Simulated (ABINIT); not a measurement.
TaAgO3 (Pm-3m), treated twice.

```cif
data_structure
_symmetry_space_group_name_H-M 'P 1'
_symmetry_Int_Tables_number 1
_cell_length_a 3.9994
_cell_length_b 3.9994
_cell_length_c 3.9994
_cell_angle_alpha 90.000
_cell_angle_beta 90.000
_cell_angle_gamma 90.000
_cell_volume 63.97
loop_
_atom_site_label
_atom_site_type_symbol
_atom_site_fract_x
_atom_site_fract_y
_atom_site_fract_z
_atom_site_occupancy
Ta1 Ta 0.00000 0.00000 0.00000 1
Ag2 Ag 0.50000 0.50000 0.50000 1
O3 O 0.00000 0.00000 0.50000 1
O4 O 0.00000 0.50000 0.00000 1
O5 O 0.50000 0.00000 0.00000 1
```

The cell and positions are those that the Materials Project relaxed with its own functionals (PBE, PBE+U or r2SCAN), kept fixed. Spin-orbit coupling is left out unless a run names it.

The first (ABINIT, G0W0 on PBEsol, norm-conserving files, 2×2×2 mesh, 67 bands, screening to 106.1 eV, Godby-Needs plasmon pole) moved the gap on the mesh from 1.59 eV to 2.27 eV.

What gap does the second give (ABINIT, evGW0 on PBEsol, norm-conserving files, 2×2×2 mesh, 67 bands, screening to 106.1 eV, Godby-Needs plasmon pole, carried to self-consistency)?

2.38 eV, that is +0.10 eV from the first. Updating the levels in G widens the gap a little.

The 2×2×2 mesh is coarse for this cell, which bears on the long-range parts of exchange and screening.

This is the ideal cubic cell; many perovskites, halides above all, are cubic only on average, and local tilts or off-centring can widen the gap.

Measured cost of this study's runs, whether or not they are used above (ABINIT, PBEsol, TaAgO3, 5 atoms, cutoff 37 Ha), all on 4 MPI ranks of Intel Xeon Platinum 8488C (Sapphire Rapids), shared host:

| run | k-mesh | bands | screening cutoff | frequencies | runs | wall time |
| --- | --- | --- | --- | --- | --- | --- |
| SCF | 6×6×6 | – | – | – | 1 | 38 s |
| states at fixed density | 2×2×2 | 73 | – | – | 1 | 11 s |
| screening | 2×2×2 | 67 | 3.9 Ha | plasmon pole | 1 | 8.3 s |
| G0W0 self-energy | 2×2×2 | 67 | 3.9 Ha | plasmon pole | 1 | 6.6 s |
| evGW0 self-energy, one cycle | 2×2×2 | 67 | 3.9 Ha | plasmon pole | 2 | 19 s each |

Each time is that of one step. Some steps read the files of earlier runs, which need not all be listed here.

[Paths, hosts, dates, memory and timing lines, banners, echoed tables and standing remarks are left out of the program output.]

[Logs are printed without paths, hosts, clocks, repeated set-up lines and the standing remarks that a program may print on its own settings, such as how far it seeks lower states.]

[Runs of the session that timed out or met a known fault of the program may be left out.]

[Hosts, paths, dates, database ids (printed as entryN), source tags and the programs' standing remarks are cut or masked in the printed files.]

[G0W0 gaps are taken among the corrected bands and points alone; a level outside them can change the order at an edge.]

[Where the unnamed code stands beside ABINIT at settings called matched, ABINIT's density can come from a denser mesh and the files from another edition; pairs whose starting gaps differed by over 0.03 eV were left out, so agreement reads better than it is.]
